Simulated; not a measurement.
# SiO2 (P3_121): Ge_Si, q = +1, part 2 of 2

How does the lattice of SiO2 (P3_121) respond to Ge_Si at charge +1, and which states lie at the filling edge? The model is a cell of 72 host atoms with 1 Si taken out and 1 Ge put in.

Plane-wave PAW DFT, r2SCAN; relaxation and single points of a defect supercell at fixed charge in a uniform background.

So far: Set-up; Relaxing the atoms, r2SCAN.

## Step 2: Relaxing the atoms, r2SCAN (continued)

Level of this step: plane-wave PAW DFT, r2SCAN; relaxation of all atoms of a defect supercell at fixed charge in a uniform background; PAW set soft_1.

The steps of the relaxation:

```tsv
step	energy less that of the first step (eV)	largest force component (eV/Å)
1	0.0000	6.3969
2	-2.7762	2.5628
3	-4.2668	0.2441
4	-4.3093	0.2215
5	-4.3153	0.0715
6	-4.3155	0.0806
7	-4.3167	0.0079
8	-4.3167	0.0079
```

The atoms that moved most (Å, from the sites as typed, ahead of the random displacement, the mean shift of all atoms taken out):

```tsv
atom	dx	dy	dz	length
O14	-0.046	0.170	-0.049	0.182
O9	0.165	0.053	0.050	0.181
O16	-0.072	0.017	0.141	0.159
O4	0.046	-0.060	-0.129	0.149
O34	-0.061	0.078	0.063	0.117
O40	0.090	-0.025	-0.051	0.106
O32	-0.049	0.057	-0.016	0.077
Si30	-0.046	0.056	0.006	0.073
```

The largest force component ends at 0.0079 eV/Å, within the tolerance of 0.02 eV/Å. The energy fell by 4.32 eV, counted from the randomly displaced start.

Neighbours of Ge10 at the end:

```tsv
atom	distance (Å)
O14	1.727
O9	1.728
O4	1.733
O16	1.733
Si12	3.097
Si2	3.100
Si38	3.106
Si30	3.108
```

## Step 3: Single point on the relaxed structure

The relaxed structure is kept and the sampling changed to a 2×2×2 shifted mesh. This run also reports how far each state near the gap is spread, and the spin density at the nuclei.

The sampling is now a 2×2×2 shifted mesh.

The input, qp1_M1.point/input.yaml:

```yaml
crystal:
  checkpoint: "../qp1_M1.relax.run"
  host: checkpoint
total_charge: 1
basis:
  ecutwfc: 500
  xc_grid: 2
hamiltonian:
  xc: r2scan
  pseudopotentials: { kind: paw, paw: { folder: soft_1 } }
kpoints:
  mp_grid: { grid: [2, 2, 2], shift: [0.5, 0.5, 0.5] }
magnetization:
  spin_polarized: true
  initial_magnetization: 1
  spin_locking: { lock_magnetization: hard }
scf:
  occupations: { method: fermi_dirac, width: 0.01 }
  max_iter: 100
output:
  forces: true
  eigenvalues: true
  charged_corrections:
    epsilon: [2.49, 2.49, 2.52]
    static_epsilon: [4.64, 4.64, 4.86]
    defect_position: [0.265514, 0.265514, 0.5]
  eigenstates: { localisation: true }
  populations: true
  efg: {}
  band_densities: [{ bands: [v1, v1] }, { bands: [c1, c1] }]
  write_density: true
  write_potential: true
  volumetric_format: npy
  elf: true
checkpoint:
  read: "../qp1_M1.relax.run"
  write: "../qp1_M1.point.run"
  compress: false
  write_wavefunctions: false
  write_every: 100000
```

Launch:

```bash
dft run input.yaml --threads 8 --pin off --max-ram 22609MiB --backend cpu --events-out ev --progress --plain --runs-dir out
```

Numbers of over 12 decimals in the logs are rounded to 6 here.

Log:

```text
[...]
crystal.checkpoint: the structure is that of <dir>, a `relax` run, at its step 8: its result, under r2scan at a charge of 1 e; 72 atoms read, 0 with a starting moment; crystal.structure_sha256 for this input is
[...]
Crystal: 72 atoms, lattice volume = 908.797 Å³
Basis set: ecut = 500 eV, 23025 PW (Γ), exchange–correlation on 144×144×160 points (8 copies of the dense FFT grid, shifted against one another)
Bands: 269, of which v1, the nominal top of the filled ones, is band 197 counted from 1 (196 counted from 0)
Symmetry: 1 space group operations
[...]
k-points: 4 of 8 (time reversal used)
[...]
Stability of the state it starts from, as read at its close in the collinear treatment: not read, because the mixer in use, unlike msr1, does not test its closes by its own steps (another_mixer); its run was given moments
Starting moments: Σ|m| = 1 μB on 72 of 72 sites; this step starts from the density that it was given
[...]
SCF iter   1: F=—  HF=-46384.400161 eV  |F-HF|=—  |Δ(HF+E_count)|=         —  Δρ=1.86e-3 (↑4.07e-5 ↓1.86e-3)  dr2=4.07e-2  dr2_τ=6.00e-4  dr2_m=7.22e-3  M=1.000 μB ∫|m|=1.163 μB  β_m=1.20  ethr=1.07e-5  ⟨swp⟩=7.0  Hψ=16022  notcnv=0
[...]
spin=Collinear: Kerker preconditioning applied to the charge; magnetization (m = ρ↑ − ρ↓) channel mixes plain (no charge-response kernel on spin).
SCF iter   2: F=—  HF=-46384.398459 eV  |F-HF|=—  |Δ(HF+E_count)|=   1.70e-3  Δρ=7.77e-4 (↑6.33e-4 ↓7.77e-4)  dr2=2.80e-2  dr2_τ=5.87e-5  dr2_m=1.40e-4  M=1.000 μB ∫|m|=1.154 μB  β_m=1.20  ethr=1.04e-5  ⟨swp⟩=3.1  Hψ=3402  notcnv=0  κ⁻¹=1.0e0(r=1)
[...]
SCF iter  18: F=-46384.397836 eV  HF=-46384.397836 eV  |F-HF|=1.88e-8  |Δ(HF+E_count)|=   3.56e-9  Δρ=7.62e-7 (↑7.30e-7 ↓7.62e-7)  dr2=3.32e-8  dr2_τ=2.58e-10  dr2_m=1.97e-10  M=1.000 μB ∫|m|=1.154 μB  ethr=1.54e-11  ⟨swp⟩=7.0  Hψ=11009  notcnv=0
SCF 1 converged in 18 iterations: F = -46384.397836 eV  dr2 = 3.32e-8
[...]
this state was not tested for a lower state beside it, because the mixer in use, unlike msr1, does not test its closes by its own steps (another_mixer; see scf.mixing.algorithm and scf.lower_state_search)
SCF converged after 18 iterations
Magnetization: 1.0000 μB (197.0000 up, 196.0000 down)
Absolute magnetization: 1.1541 μB (∫|ρ↑−ρ↓|, with the PAW one-centre terms)
[...]
Per-site moments (μB) at R_I (Å): [(-0.000439441, 0.665826), (-0.000507307, 0.664398), (-0.000504593, 0.663983), [... 69 left out ...]
Free energy (F): -46384.397836 eV
[...]
Internal energy: -46384.385144 eV  (E = F + TS)
E sigma→0 (E₀):  -46384.391490 eV
Entropy (-TS):   -0.012692 eV (-0.176 meV/atom)
Fermi energy:    2.037714 (↑ 5.378961, ↓ 2.037651) eV
[...]
--- Forces (eV/Å), atoms counted from 1 ---
  atom   1  Si    -0.01059129    -0.01735243    -0.06967015
  atom   2  Si    -0.04649051     0.02968206     0.01019044
  [... 1 atom left out ...]
  atom   4  O      0.02291597    -0.00013046    -0.00071275
  [... 4 atoms left out ...]
  atom   9  O     -0.02639675    -0.00129644     0.02039889
  atom  10  Ge     0.00021277    -0.01307826    -0.02123724
  [... 1 atom left out ...]
  atom  12  Si    -0.04860414    -0.05788131     0.05230943
  [... 1 atom left out ...]
  atom  14  O      0.00391917     0.01488065    -0.01592773
  [... 1 atom left out ...]
  atom  16  O     -0.00219392     0.01005782    -0.01196224
  [... 13 atoms left out ...]
  atom  30  Si    -0.04109354    -0.06330765     0.07203400
  [... 1 atom left out ...]
  atom  32  O      0.01438713     0.00153219    -0.00411123
  [... 5 atoms left out ...]
  atom  38  Si     0.07969930     0.01546639    -0.02896032
  [... 34 atoms left out ...]
  max |Σ_I F_I| component: 2.13e-3 eV/Å
--- PAW observables at the nuclei: V_zz in 10²¹ V/m², potentials from the cell's mean, atoms counted from 1 ---
  [... 2 lines on atoms farther from the defect left out ...]
  atom   2  Si V_zz =    +0.646719   η = 0.9775   by run symmetry: allowed
            electrostatic potential = -1354.218353 V   contact ρ = 12845.297022 e/Å³   contact ρ_s (e/Å³): all electrons -0.027127, valence -0.026505
  [... 2 lines on atoms farther from the defect left out ...]
  atom   4  O  V_zz =   +10.808970   η = 0.3751   by run symmetry: allowed
[...]
atom   9  O  V_zz =   +10.879861   η = 0.2990   by run symmetry: allowed
[...]
atom  10  Ge V_zz =    +1.339676   η = 0.3883   by run symmetry: allowed
[...]
atom  12  Si V_zz =    +0.688091   η = 0.8302   by run symmetry: allowed
[...]
atom  14  O  V_zz =   +10.859284   η = 0.2960   by run symmetry: allowed
[...]
atom  16  O  V_zz =   +10.767811   η = 0.3717   by run symmetry: allowed
[...]
atom  30  Si V_zz =    +0.842488   η = 0.4205   by run symmetry: allowed
[...]
atom  32  O  V_zz =    +8.776100   η = 0.2260   by run symmetry: allowed
[...]
atom  38  Si V_zz =    +0.828503   η = 0.4702   by run symmetry: allowed
[...]
F Makov-Payne    = n/a  (the rows are of the electrons' constant alone; dft place-levels tells what screens the charge)
[...]
--- Band table (eV; the first three rows and the last of 8) ---
[...]
[... further k-points left out ...]
--- Löwdin populations: 72 sites ---
  site symbol       q [e]    m [muB]
     0     Si      2.1888    -0.0033
     1     Si      2.1993    -0.0035
  [... 1 atom left out ...]
     3      O      6.7468     0.0116
  [... 4 atoms left out ...]
     8      O      6.7438     0.0156
     9     Ge     12.3395    -0.0023
  [... 1 atom left out ...]
    11     Si      2.1998    -0.0032
  [... 1 atom left out ...]
    13      O      6.7431     0.0185
  [... 1 atom left out ...]
    15      O      6.7471     0.0105
  [... 13 atoms left out ...]
    29     Si      2.1998    -0.0035
  [... 1 atom left out ...]
    31      O      6.7783     0.0186
  [... 5 atoms left out ...]
    37     Si      2.1995    -0.0034
  [... 34 atoms left out ...]
  spilling = 0.013099 (of n_electrons = 393.000000)
--- Band densities, each state counted as filled ---
  window                                       electrons  max residual (eV)  cut levels
  bands: [v1, v1]                    1.000000 + 1.000000             1.8e-8           0
  bands: [c1, c1]                    1.000000 + 1.000000             9.1e-5           0
```

Run time: 3.7 min. Hardware: 8 threads of Arm Neoverse V2, shared host; peak memory 10 GiB; 28 min of CPU time.

Under r2SCAN at a 2×2×2 shifted mesh the largest force component on this structure is 0.10 eV/Å.

From eigenstates.tsv, first k-point; energies on the run's zero. The participation number counts the atoms that a state is spread over, of 72; bands count from 0.

```tsv
spin	band	energy (eV)	occupation	participation	largest share on	share
down	190	1.863	1.00	35.8	O45	0.05
down	191	1.924	1.00	39.4	O25	0.05
down	192	1.963	1.00	37.7	O61	0.05
down	193	1.986	0.99	39.0	O5	0.05
down	194	1.997	0.98	38.5	O68	0.05
down	195	2.021	0.84	42.3	O34	0.04
down	196	2.055	0.14	39.5	O63	0.05
down	197	9.009	0.00	12.0	Ge10	0.21
down	198	9.803	0.00	54.4	Ge10	0.05
down	199	10.265	0.00	56.7	O40	0.03
down	200	10.383	0.00	50.7	O5	0.04
up	191	1.867	1.00	40.6	O7	0.04
up	192	1.887	1.00	42.7	O61	0.04
up	193	1.930	1.00	32.2	O5	0.06
up	194	1.937	1.00	33.4	O41	0.06
up	195	1.963	1.00	46.3	O34	0.03
up	196	1.974	1.00	44.0	O67	0.04
up	197	8.998	0.00	12.0	Ge10	0.21
up	198	9.790	0.00	54.4	Ge10	0.05
up	199	10.251	0.00	56.7	O40	0.03
up	200	10.369	0.00	50.8	O5	0.04
up	201	10.703	0.00	52.7	O67	0.04
```

Valence electrons by atom (Löwdin), nearest atoms first, with the excess over far atoms of the same element, which can also hold differences between inequivalent host sites (the log counts sites from 0):

```tsv
atom	distance from the centre (Å)	electrons	excess
Ge10	0.04	12.339	-
O4	1.70	6.747	-0.029
O16	1.71	6.747	-0.028
O9	1.75	6.744	-0.032
O14	1.76	6.743	-0.032
Si12	3.08	2.200	0.010
Si2	3.08	2.199	0.010
Si38	3.11	2.200	0.010
```

The atoms' spheres hold 0.83 of the 1 μB, none over 0.03 μB.

Contact couplings A = (2/3) μ0 ge μB gN μN ρs / (2S h), for each element's most abundant magnetic isotope:

```tsv
atom	isotope	distance from the centre (Å)	contact spin density (e/Å³)	A (MHz)
Si37	29Si	7.31	-0.0390	5.1
Si20	29Si	4.87	-0.0386	5.1
Si29	29Si	5.82	-0.0364	4.8
Si64	29Si	4.89	-0.0357	4.7
Si66	29Si	4.38	-0.0335	4.4
Si11	29Si	4.36	-0.0334	4.4
Si46	29Si	4.88	-0.0324	4.3
Si55	29Si	7.30	-0.0321	4.2
Si39	29Si	5.82	-0.0316	4.2
Si19	29Si	7.29	-0.0310	4.1
```

Spin density in the ac plane at fractional y = 0.266, through the centre, with atoms of Si and O and Ge within 0.45 Å of it.

Ten even steps from '_' (-0.08 × 1e-2 e/Å³) to '@' (3.67 × 1e-2 e/Å³), each cell a mean:
```
______________________==++..______________________**@@--
______..::..________..++==..__________..________::##**..
______..::::__________..__________..++++..______..::..__
__________..________________________----..______________
________________________________________________________
________________________________________________________
________________________________________________________
________________________________________________________
________________________________________________________
________________________________________________________
________________________________________________________
________________________..________________________....__
______________________::++::______________________==##::
______________________..--..____________________..====..
________....________________________--==..________..____
____________________________________::--..______________
________________________________________________________
________________________________________________________
________________________________________________________
________________________________________________________
________________________________________________________
________________________________________________________
________________________________________________________
__________________________________________________....__
```
Columns run along a (9.8 Å), rows up along c (10.8 Å). Atoms in or near the plane, at fractional coordinates: Si at (0.27, 0.00), Si at (0.00, 0.33), O at (0.45, 0.45), Ge at (0.27, 0.50), Si at (0.00, 0.83), O at (0.43, 0.94), Si at (0.77, 0.00), Si at (0.51, 0.33), O at (0.93, 0.44), Si at (0.77, 0.50), Si at (0.50, 0.83), O at (0.93, 0.94).

ELF of down spins in the ac plane at fractional y = 0.266, through the centre, with atoms of Si and O and Ge within 0.45 Å of it. It is the smooth field of the valence electrons, not physical close to the nuclei.

Ten even steps from '0' (0.01) to '9' (0.83), each cell a mean:
```
5125775228989951257742289899
6258999438978962589994389789
4279999515899942799995158999
2158998401466321589983014663
3323454100011233234541000111
7752000000002588620000000025
8873000000003689740000000026
7752001331002577620001110015
3310002443000244200012320001
0000012332100000000113431000
0000122222224310001112212332
5000121212589961001112237898
7113442113898982135642279889
7237886324888982378995289779
5269998512689952699996148999
2158998500255421489985014664
3324576300011133234652000111
8852010000002588620000000025
8863000000002689740000000036
7752000121001578620001100025
4310001343100244200012320002
0000012343100000000123431000
0000111222223200001112212232
3001221323788730012113237887
```
Columns run along a (9.8 Å), rows up along c (10.8 Å). Atoms in or near the plane, at fractional coordinates: Si at (0.27, 0.00), Si at (0.00, 0.33), O at (0.45, 0.45), Ge at (0.27, 0.50), Si at (0.00, 0.83), O at (0.43, 0.94), Si at (0.77, 0.00), Si at (0.51, 0.33), O at (0.93, 0.44), Si at (0.77, 0.50), Si at (0.50, 0.83), O at (0.93, 0.94).

ELF in the ac plane at fractional y = 0.266, through the centre, with atoms of Si and O and Ge within 0.45 Å of it. It is the smooth field of the valence electrons, not physical close to the nuclei.

Ten even steps from '_' (0.01) to '@' (0.83), each cell a mean:
```
++..::++####++::::%%@@%%@@@@++..::++####==::::%%@@%%@@@@
**::++%%@@@@@@==--%%@@##%%@@**::++%%@@@@@@==--%%@@##%%@@
==::##@@@@@@@@++..++%%@@@@@@==::##@@@@@@@@++..++%%@@@@@@
::..++%%@@@@%%==__..==****--::..++%%@@@@%%--__..==****--
----::--==++==..______....::----::--==++==..______......
####++::________________::++%%%%**::________________::++
%%%%##--________________--**%%@@##==________________::**
####++::____..----..____::++##%%**::______..::..____..++
----..______::====--______::====::______..::--::______..
__________..::----::..________________....--==--..______
..______..::::::::::::::==--..______......::::..::----::
++______..::..::..::++%%@@@@**..____......::::--##%%@@%%
##....--====::....--%%@@%%@@%%::..--++**==::::##@@%%%%@@
##::--##%%%%**--::==%%%%%%@@%%::--##%%@@@@++::%%@@####@@
++::**@@@@@@%%++..::**%%@@@@++::**@@@@@@@@**..==%%@@@@@@
::..++%%@@@@%%++____::++++==::..==%%@@@@%%++__..==****==
----::==++##**--______......----::--==**++::______......
%%%%++::__..____________::++%%%%**::________________::++
%%%%**--________________::**%%@@##==________________--**
####++::______..::..____..++##%%**::______....______::++
==--..______..--==--..____::====::______..::--::______::
__________..::--==--..________________..::--==--..______
________......::::::::::--::________......::::..::::--::
--____..::::..--::--##%%%%##--____..::....--::--##%%%%##
```
Columns run along a (9.8 Å), rows up along c (10.8 Å). Atoms in or near the plane, at fractional coordinates: Si at (0.27, 0.00), Si at (0.00, 0.33), O at (0.45, 0.45), Ge at (0.27, 0.50), Si at (0.00, 0.83), O at (0.43, 0.94), Si at (0.77, 0.00), Si at (0.51, 0.33), O at (0.93, 0.44), Si at (0.77, 0.50), Si at (0.50, 0.83), O at (0.93, 0.94).

From the caveats of place-levels on the r2SCAN run of this state at a 2×2×2 shifted mesh, each cut to its opening words:

- charge +1 (1 μB): it parts from the run at its places by a charge that spreads by about 4.6 Å along one vector (1.9 Å or more is wide), by its potential at epsilon [2.49, 2.49, [...]
- charge +1 (1 μB): a band-filling correction moves a carrier to the host's band edge, which changes its energy by -0.274 eV
- charge +1 (1 μB): its alignment with the host at atomic sites is doubtful: the mean over the far sites moves by +0.0719 eV from their farther parts to their nearer, more than [...]
- charge +1 (1 μB): its displacements don't fall off away from the defect: farther atoms stand 0.028 Å off the host's places
- charge +1 (1 μB): flagged: stability check not made

## Step 4: Results

```yaml
charge: +1
total_moment: 1.00 μB, locked in the input
energy_gained_in_the_first_finished_relaxation_of_this_state_as_set_up: 4.32 eV, from the randomly displaced start
largest_displacement_from_the_ideal_sites: 0.18 Å
neighbours_of_ge10: O 1.73, O 1.73, O 1.73, O 1.73, Si 3.10, Si 3.10, Si 3.11, Si 3.11 Å
move_of_ge10_off_its_site: 0.05 Å
states_at_the_filling_edge: filled in part
```

**Reading.** At charge +1 the cell relaxes by 4.32 eV from its start (a figure that depends in part on that start) in its first finished relaxation; after the last one (r2SCAN) atoms stand up to 0.18 Å from the ideal sites. place-levels (r2SCAN) holds charge +1 at 1 μB, and puts (+1/0) at 0.00 eV (with band filling) above the valence top, with a gap of 6.60 eV. The energy fell by 4.317 eV from the randomly displaced start; against the sites as typed, O14 ends farthest off, by 0.18 Å, once the mean shift is taken out. Against a neutral run at the same places, place-levels reads the difference in charge as wide (4.56 Å where it is widest against the cell, wide from 1.88 Å); the carrier so read can be that of either run. Under r2SCAN at a 2×2×2 shifted mesh, some levels at the filling edge are filled in part, under a smearing of 0.01 eV. Under r2SCAN at a 2×2×2 shifted mesh, the place-levels run that reads this state adds a band-filling term of -0.27 eV, which it does where it finds carriers beyond a band edge of the host. Under r2SCAN the spin or a carrier reads as spread out; as far as it is, those hyperfine couplings shrink as the cell grows and aren't those of a centre alone. What this leaves open: r2SCAN makes the gap too small and tends to spread out bound carriers.

[Logs are printed without paths, hosts, clocks, repeated set-up lines and the standing remarks that a program may print on its own settings, such as how far it seeks lower states.]

[Hosts, paths, dates, database ids (printed as entryN), source tags and the programs' standing remarks are cut or masked in the printed files.]

[A defect's name tells the site on which it was built; relaxed atoms can leave that site.]

[For some hosts the program warned that the k-mesh of the response run may be too coarse for force constants and the static dielectric constant; such warnings are not shown here.]
